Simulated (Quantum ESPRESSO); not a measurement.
Consider SrMoO3 (Pm-3m).

```
CELL_PARAMETERS angstrom
4.08058 0.00000 0.00000
0.00000 4.08058 0.00000
0.00000 0.00000 4.08058
ATOMIC_POSITIONS crystal
Mo 0.00000 0.00000 0.00000
Sr 0.50000 0.50000 0.50000
O 0.00000 0.00000 0.50000
O 0.00000 0.50000 0.00000
O 0.50000 0.00000 0.00000
```

Absorber: atom 1, with 6 O at 2.04 Å (octahedral, site symmetry m-3m). Method: Quantum ESPRESSO XSpectra, PBEsol, excited-electron core hole (neutral cell), 10-atom cell with 5.8 Å between holes, 6×6×6 k points, dipole transitions, Lorentzian half width 0.89 eV up to 4 eV, rising linearly to 1.75 eV at 25 eV (not a setting of the program: the run's 0.4 eV curve was folded afterwards with a further Lorentzian).

**Question.** What does the Mo L₃ edge look like?

Main maxima up to 30 eV above the zero (height): 1.1 eV (3.21) and 17.9 eV (0.55). At an L edge the dipole rule selects empty d (and weakly s) states on the absorber, and the strong line at the onset measures the empty part of its d band. 

The Mo L₃ spectrum (energy from the energy zero of the input (xe0, at the border of filled and empty states); intensity scaled to a mean of 1 over the first 20 eV; folded afterwards to Lorentzian half width 0.89 eV up to 4 eV, rising linearly to 1.75 eV at 25 eV; the points at xe0, where the cut of filled states can leave a spike, are interpolated):

```csv
E (eV),intensity
-2.0,0.44
-1.0,0.91
0.0,2.26
1.0,3.21
2.0,2.99
3.0,2.35
4.0,1.69
5.0,1.52
6.0,1.10
7.0,0.56
8.0,0.35
9.0,0.30
10.0,0.29
11.0,0.32
12.0,0.37
13.0,0.40
14.0,0.40
15.0,0.44
16.0,0.49
17.0,0.53
18.0,0.55
19.0,0.53
20.0,0.47
21.0,0.41
22.0,0.36
23.0,0.34
24.0,0.35
25.0,0.38
26.0,0.43
27.0,0.48
28.0,0.53
29.0,0.54
30.0,0.56
31.0,0.60
32.0,0.62
```

Only the L₃ part is meant: spin–orbit coupling of the core level isn't computed and the L₂ copy isn't added. The unit cell's mesh shows no gap over 0.35 eV. That is right for a metallic compound; for a small-gap or correlated insulator it would be the fault of the functional or of the assumed magnetic order, and the hole would be screened too well. The holes are only 5.8 Å apart, so the shape is probably not converged with cell size; no larger cell was run here. The structure is a computed Materials Project entry and may be a hypothetical form.

What the underlying runs cost (PBEsol, SrMoO3, cutoff 51 Ry), all on 4 MPI ranks of Intel Xeon Platinum 8488C (Sapphire Rapids), shared host:

| program | run | atoms | k-mesh | core hole | wall time |
| --- | --- | --- | --- | --- | --- |
| Quantum ESPRESSO's pw.x | SCF | 5 | 7×7×7 | – | 25 s |
| Quantum ESPRESSO's pw.x | SCF | 10 | 6×6×6 | XCH | 53 s |
| Quantum ESPRESSO's xspectra.x | absorption spectrum | 10 | 6×6×6 | XCH | 7 min |

Each time is that of one step. Some steps read the files of earlier runs, which need not all be listed here.

[Banner, clock and machine lines of the logs are left out without a mark of their own.]

[Logs are printed without paths, hosts, clocks, repeated set-up lines and the standing remarks that a program may print on its own settings, such as how far it seeks lower states.]

[Hosts, paths, dates, database ids (printed as entryN), source tags and the programs' standing remarks are cut or masked in the printed files.]

[Lists of maxima count a maximum above −3 eV only where it reaches 4 % of the highest in the window and stands out from its surroundings by 2 % of it (1.5 % where it reaches 55 %); shoulders and weaker maxima are passed over, and of the rest the first, up to two pre-edge ones and the few strongest are named.]

[This study's Quantum ESPRESSO runs used version 7.5.]
